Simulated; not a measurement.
# Bands by layer and vacuum level of the (110) face of WSi2 (12-atom slab), part 2 of 2

How far below the vacuum do the levels of the (110) face of WSi2 (12-atom slab) lie, and where along the normal do they sit? Spin–orbit coupling is left out of the bands unless a step names it.

DFT, PBE, plane-wave PAW, scalar-relativistic; PAW set soft_1.

So far, work function, upper face (eV): step 2 (relaxing the atoms) 4.32.

## (3) Layer-resolved bands, DOS and potential (continued)

Share of each shell in the spectrum's area (%), by photon energy:

```tsv
shell	21.2 eV	60 eV	100 eV	1486.7 eV	5414.7 eV
Si 3s	0.7	8.2	18.8	12.3	11.3
Si 3p	2.4	17.8	40.0	5.0	1.5
W 6s	0.1	0.2	0.6	1.5	3.6
W 5d	96.6	73.6	40.4	80.9	82.9
```

Cross sections used, in Mb an electron:

```tsv
shell	21.2 eV	60 eV	100 eV	1486.7 eV	5414.7 eV
Si 3s	0.13	0.15	0.076	5.3e-4	2.1e-5
Si 3p	0.15	0.13	0.070	8.8e-5	1.1e-6
W 6s	0.033	0.014	0.0091	2.4e-4	2.6e-5
W 5d	5.5	0.55	0.074	0.0015	6.4e-5
```

Regions along c: top from 13.1 to 18.9 Å, middle from 9.7 to 13.1 Å.

States with weight above 0.08 nearest the zero at (½,0) of the zone, within the window kept, -7.9 to 3.1 eV (levels that the program groups as degenerate share a row):

```tsv
E (eV)	weight, total	weight, top	weight, middle
-1.42	1.00	0.34	0.32
-0.94	1.00	0.40	0.20
-0.76	1.00	0.39	0.21
-0.63	1.00	0.41	0.18
-0.30	1.00	0.23	0.54
0.02	1.00	0.19	0.62
0.09	1.00	0.29	0.42
0.38	1.00	0.20	0.61
1.01	1.00	0.32	0.37
1.61	1.00	0.27	0.47
```

States with weight above 0.08 nearest the zero at Γ of the zone, within the window kept, -7.9 to 3.1 eV (levels that the program groups as degenerate share a row):

```tsv
E (eV)	weight, total	weight, top	weight, middle
-1.83	1.00	0.29	0.42
-1.76	1.00	0.23	0.54
-1.04	1.00	0.38	0.24
0.18	1.00	0.49	0.03
0.26	1.00	0.48	0.04
0.28	1.00	0.36	0.28
0.45	1.00	0.47	0.06
0.64	1.00	0.48	0.04
0.66	1.00	0.35	0.29
0.72	1.00	0.29	0.41
```

States with weight above 0.08 nearest the zero at (0,½) of the zone, within the window kept, -7.9 to 3.1 eV (levels that the program groups as degenerate share a row):

```tsv
E (eV)	weight, total	weight, top	weight, middle
-3.16	2.00	0.59	0.81
-2.30	2.00	0.18	1.64
-2.03	2.00	0.63	0.74
-1.64	2.00	0.89	0.22
-1.47	2.00	0.76	0.49
-0.34	2.00	0.54	0.92
0.78	2.00	0.80	0.41
2.11	2.00	0.64	0.71
2.55	2.00	0.53	0.94
3.06	2.00	0.71	0.58
```

States with weight above 0.08 nearest the zero at (½,½) of the zone, within the window kept, -7.9 to 3.1 eV (levels that the program groups as degenerate share a row):

```tsv
E (eV)	weight, total	weight, top	weight, middle
-3.16	2.00	0.59	0.81
-2.30	2.00	0.18	1.64
-2.03	2.00	0.63	0.74
-1.64	2.00	0.89	0.22
-1.47	2.00	0.76	0.49
-0.34	2.00	0.54	0.92
0.78	2.00	0.80	0.41
2.11	2.00	0.64	0.71
2.55	2.00	0.53	0.94
3.06	2.00	0.71	0.58
```

The largest force component on a free atom is 0.012 eV/Å, so the atoms are at rest for these settings too. At the Fermi level the DOS is 6.07 states/eV a cell, and on the broadened curves W 5d holds 62 % of the total there.

## (4) Z+1 stand-in on atom 3

System of this step: ReSi8W3. The cell holds 12 atoms: 8 Si, 1 Re and 3 W. Cell: a = 4.527 Å, b = 4.545 Å, c = 22.817 Å, α = 90.0°, β = 90.0°, γ = 120.1°. It derives from Si2W. Regions: L1, 3 atoms (2 Si and 1 Re); L2, 3 atoms (1 W and 2 Si); L3, 3 atoms (2 Si and 1 W); rest, 3 atoms (2 Si and 1 W). Vacuum lies along c.

An atom with a screened core hole acts much like the next element, so total energies with that element on different sites give core-level shifts.

Input file input.yaml:

```yaml
crystal:
  lattice:
    - [4.5267083761, 0.0, 0.0]
    - [-2.2816823135, 3.930769225, 0.0]
    - [0.0, 0.0, 22.8174993201]
  atoms:
    - { symbol: Si, position: [0.3230189202, 0.6615094601, 0.6527525239] }
    - { symbol: Si, position: [0.6769810798, 0.3384905399, 0.6527525239] }
    - { symbol: Re, position: [1.0, 1.0, 0.6442843955] }
    - { symbol: W, position: [1.0, 0.5, 0.549797301] }
    - { symbol: Si, position: [0.3306, 0.1653, 0.549797301] }
    - { symbol: Si, position: [0.6694, 0.8347, 0.549797301] }
    - { symbol: Si, position: [0.3306, 0.6653, 0.450202699] }
    - { symbol: W, position: [1.0, 1.0, 0.450202699] }
    - { symbol: Si, position: [0.6694, 0.3347, 0.450202699] }
    - { symbol: Si, position: [0.3230189202, 0.1615094601, 0.3472474761] }
    - { symbol: Si, position: [0.6769810798, 0.8384905399, 0.3472474761] }
    - { symbol: W, position: [1.0, 0.5, 0.3557156045] }
kpoints:
  mp_grid: { grid: [10, 10, 1] }
scf:
  occupations: { method: fermi_dirac, width: 0.05 }
  n_extra_bands: 13
hamiltonian:
  xc: pbe
  pseudopotentials: { kind: paw, paw: { folder: soft_1 } }
output:
  forces: true
  write_potential: true
  volumetric_format: []
efield:
  axis: 3
  dipole_correction: true
```

Command:

```
$ dft run input.yaml --threads 4 --pin off --max-ram 14336MiB --backend cpu --events-out ev --progress --plain --runs-dir out
```

It took 53 s on 4 threads of Intel Xeon at 2.50GHz (Skylake/Cascade Lake), shared host; peak memory 1.1 GiB.

Numbers from this step:

```yaml
free_energy: -47113.1997 eV
energy_at_zero_smearing: -47113.1766 eV
smearing_term_ts: 0.04604 eV
fermi_energy: 3.907 eV
symmetry_operations: 4
```

## (5) Z+1 stand-in on atom 2

A single point: the atoms stay put, and the electrons are solved self-consistently.

System of this step: Si7PW4. The cell holds 12 atoms: 7 Si, 1 P and 4 W. Cell: a = 4.527 Å, b = 4.545 Å, c = 22.817 Å, α = 90.0°, β = 90.0°, γ = 120.1°. It derives from Si2W. Regions: L1, 3 atoms (1 P, 1 W and 1 Si); L2, 3 atoms (1 W and 2 Si); L3, 3 atoms (2 Si and 1 W); rest, 3 atoms (2 Si and 1 W). Vacuum lies along c.

The same swap on atom 2.

input.yaml, as its differences from that of step 4:

```diff
@@ -7,4 +7,4 @@
     - { symbol: Si, position: [0.3230189202, 0.6615094601, 0.6527525239] }
-    - { symbol: Si, position: [0.6769810798, 0.3384905399, 0.6527525239] }
-    - { symbol: Re, position: [1.0, 1.0, 0.6442843955] }
+    - { symbol: P, position: [0.6769810798, 0.3384905399, 0.6527525239] }
+    - { symbol: W, position: [1.0, 1.0, 0.6442843955] }
     - { symbol: W, position: [1.0, 0.5, 0.549797301] }
```

Elapsed: 54 s, on 4 threads; peak memory 1.1 GiB; 3.4 min of CPU time.

This step gave:

```
free energy             : -46749.3799 eV
energy at zero smearing : -46749.3575 eV
smearing term TS        : 0.04493 eV
Fermi energy            : 3.901 eV
symmetry operations     : 2
```

## (6) Z+1 stand-in on atom 4

System of this step: ReSi8W3. The cell holds 12 atoms: 8 Si, 3 W and 1 Re. Cell: a = 4.527 Å, b = 4.545 Å, c = 22.817 Å, α = 90.0°, β = 90.0°, γ = 120.1°. It derives from Si2W. Regions: L1, 3 atoms (2 Si and 1 W); L2, 3 atoms (1 Re and 2 Si); L3, 3 atoms (2 Si and 1 W); rest, 3 atoms (2 Si and 1 W). Vacuum lies along c.

The same swap on atom 4.

input.yaml, as its differences from that of step 5:

```diff
@@ -7,5 +7,5 @@
     - { symbol: Si, position: [0.3230189202, 0.6615094601, 0.6527525239] }
-    - { symbol: P, position: [0.6769810798, 0.3384905399, 0.6527525239] }
+    - { symbol: Si, position: [0.6769810798, 0.3384905399, 0.6527525239] }
     - { symbol: W, position: [1.0, 1.0, 0.6442843955] }
-    - { symbol: W, position: [1.0, 0.5, 0.549797301] }
+    - { symbol: Re, position: [1.0, 0.5, 0.549797301] }
     - { symbol: Si, position: [0.3306, 0.1653, 0.549797301] }
```

Wall time 60 s (4 threads); peak memory 1.1 GiB.

Numbers from this step:

* free energy: -47112.7739 eV
* energy at zero smearing: -47112.7481 eV
* smearing term TS: 0.05159 eV
* Fermi energy: 3.997 eV
* symmetry operations: 4

## (7) Z+1 stand-in on atom 6

System of this step: Si7PW4. The cell holds 12 atoms: 7 Si, 4 W and 1 P. Its edges and angles: a = 4.527 Å, b = 4.545 Å, c = 22.817 Å, α = 90.0°, β = 90.0°, γ = 120.1°. It derives from Si2W. Regions: L1, 3 atoms (2 Si and 1 W); L2, 3 atoms (1 W, 1 P and 1 Si); L3, 3 atoms (2 Si and 1 W); rest, 3 atoms (2 Si and 1 W). Vacuum lies along c.

The same swap on atom 6.

input.yaml, as its differences from that of step 6:

```diff
@@ -9,5 +9,5 @@
     - { symbol: W, position: [1.0, 1.0, 0.6442843955] }
-    - { symbol: Re, position: [1.0, 0.5, 0.549797301] }
+    - { symbol: W, position: [1.0, 0.5, 0.549797301] }
     - { symbol: Si, position: [0.3306, 0.1653, 0.549797301] }
-    - { symbol: Si, position: [0.6694, 0.8347, 0.549797301] }
+    - { symbol: P, position: [0.6694, 0.8347, 0.549797301] }
     - { symbol: Si, position: [0.3306, 0.6653, 0.450202699] }
```

It took 59 s on 4 threads; peak memory 1.1 GiB; 3.8 min of CPU time.

This step gave:

- free energy: -46749.0485 eV
- energy at zero smearing: -46749.0256 eV
- smearing term TS: 0.04575 eV
- Fermi energy: 4.032 eV
- symmetry operations: 2

## (8) Z+1 stand-in on atom 8

System of this step: ReSi8W3. The cell holds 12 atoms: 8 Si, 3 W and 1 Re. Its edges and angles: a = 4.527 Å, b = 4.545 Å, c = 22.817 Å, α = 90.0°, β = 90.0°, γ = 120.1°. It derives from Si2W. Regions: L1, 3 atoms (2 Si and 1 W); L2, 3 atoms (1 W and 2 Si); L3, 3 atoms (2 Si and 1 Re); rest, 3 atoms (2 Si and 1 W). Vacuum lies along c.

The same swap on atom 8.

input.yaml, as its differences from that of step 7:

```diff
@@ -11,5 +11,5 @@
     - { symbol: Si, position: [0.3306, 0.1653, 0.549797301] }
-    - { symbol: P, position: [0.6694, 0.8347, 0.549797301] }
+    - { symbol: Si, position: [0.6694, 0.8347, 0.549797301] }
     - { symbol: Si, position: [0.3306, 0.6653, 0.450202699] }
-    - { symbol: W, position: [1.0, 1.0, 0.450202699] }
+    - { symbol: Re, position: [1.0, 1.0, 0.450202699] }
     - { symbol: Si, position: [0.6694, 0.3347, 0.450202699] }
```

Run time: 57 s. Hardware: 4 threads; peak memory 1.1 GiB.

Numbers from this step:

```
free energy             : -47112.7739 eV
energy at zero smearing : -47112.7481 eV
smearing term TS        : 0.05159 eV
Fermi energy            : 3.997 eV
symmetry operations     : 4
```

## (9) Z+1 stand-in on atom 7

System of this step: Si7PW4. The cell holds 12 atoms: 7 Si, 4 W and 1 P. Cell: a = 4.527 Å, b = 4.545 Å, c = 22.817 Å, α = 90.0°, β = 90.0°, γ = 120.1°. It derives from Si2W. Regions: L1, 3 atoms (2 Si and 1 W); L2, 3 atoms (1 W and 2 Si); L3, 3 atoms (1 P, 1 Si and 1 W); rest, 3 atoms (2 Si and 1 W). Vacuum lies along c.

The same swap on atom 7.

input.yaml, as its differences from that of step 8:

```diff
@@ -12,4 +12,4 @@
     - { symbol: Si, position: [0.6694, 0.8347, 0.549797301] }
-    - { symbol: Si, position: [0.3306, 0.6653, 0.450202699] }
-    - { symbol: Re, position: [1.0, 1.0, 0.450202699] }
+    - { symbol: P, position: [0.3306, 0.6653, 0.450202699] }
+    - { symbol: W, position: [1.0, 1.0, 0.450202699] }
     - { symbol: Si, position: [0.6694, 0.3347, 0.450202699] }
```

The job ended after 52 s (4 threads; peak memory 1.1 GiB).

Numbers from this step:

```
free energy             : -46749.0485 eV
energy at zero smearing : -46749.0256 eV
smearing term TS        : 0.04575 eV
Fermi energy            : 4.032 eV
symmetry operations     : 2
```

## (10) Shifts from the Z+1 runs

An atom with a screened core hole acts like the next element, so the difference of two such total energies is the shift between the two sites; positive is more bound. Shifts count from the last listed atom of each element.

```tsv
atom	region	replaced by	shell meant	free energy (eV)	shift (eV)
W3	layer 1	Re	4f	-47113.200	-0.43
W4	layer 2	Re	4f	-47112.774	+0.00
W8	layer 3	Re	4f	-47112.774	+0.00
Si2	layer 1	P	2p	-46749.380	-0.33
Si6	layer 2	P	2p	-46749.048	+0.00
Si7	layer 3	P	2p	-46749.048	+0.00
```

The stand-in's nearest image is 4.5 Å away. The method gives no absolute levels and the same shift for every shell of an atom. Sites with equal energies can be equivalent by symmetry.

## (11) Summary of results

```
work function                                                                : 4.34 eV
states held at the top                                                       : 0.18 eV at Γ (49 % on each face); 0.26 eV at Γ (48 % on each face); 0.45 eV at Γ (47 % on each face); 0.64 eV at Γ (48 % on each face)
W 5d centre of the filled part above −10 eV, from the plotted curve, layer 1 : -2.55 eV
W 5d centre of the filled part above −10 eV, from the plotted curve, layer 3 : -3.23 eV
W core shifts among the listed atoms, from the last listed one               : -0.43 to +0.00 eV
Si core shifts among the listed atoms, from the last listed one              : -0.33 to +0.00 eV
```

The Fermi level of the (110) face of WSi2 (12-atom slab) lies 4.34 eV below the vacuum. 4 levels of weight over 0.3 between −3.0 and 3.0 eV at the labelled points keep to the outer layers (over 36 % in the top region, under 6 % in the middle), as surface states do (in so thin a slab a quantum-well level with a node in the middle can look the same); of these the nearest to the zero is at 0.18 eV (Γ), an empty state that only inverse or two-photon photoemission would see. Core shifts by the Z+1 route: W -0.43 to +0.00 eV; Si -0.33 to +0.00 eV. Among the sites run, the most bound W 4f level is that of W4 (layer 2), tied with W8, bonded to 10 Si; the least bound, 0.43 eV shallower, that of W3 (layer 1), bonded to 8 Si. Electronegativity alone would give the other order, so something outweighs it here, such as the screening of the hole. Among the sites run, the most bound Si 2p level is that of Si6 (layer 2), tied with Si7, bonded to 5 W and 5 Si; the least bound, 0.33 eV shallower, that of Si2 (layer 1), bonded to 4 W and 4 Si. At 21.2 eV the valence spectrum has its highest listed peaks within 10.8 eV at 0.5 eV (W 5d) and 2.0 eV (W 5d). At 1486.7 eV the valence spectrum has its highest listed peaks within 13 eV at 0.5 eV (W 5d) and 2.0 eV (W 5d). The shell named is the one with most of the intensity, cross sections included, not always the one with most states there. Spin–orbit coupling is left out, which matters for the heavy atoms here. The slab's own atoms span 7.0 Å, so bulk bands appear as a few quantum-well levels, and states of the two faces can mix.

[Logs are printed without paths, hosts, clocks, repeated set-up lines and the standing remarks that a program may print on its own settings, such as how far it seeks lower states.]

[Hosts, paths, dates, database ids (printed as entryN), source tags and the programs' standing remarks are cut or masked in the printed files.]

[Maps of the electrostatic potential energy from the program leave out the sawtooth potential of an applied field or a dipole correction, so their vacuum need not be flat; work functions include it.]
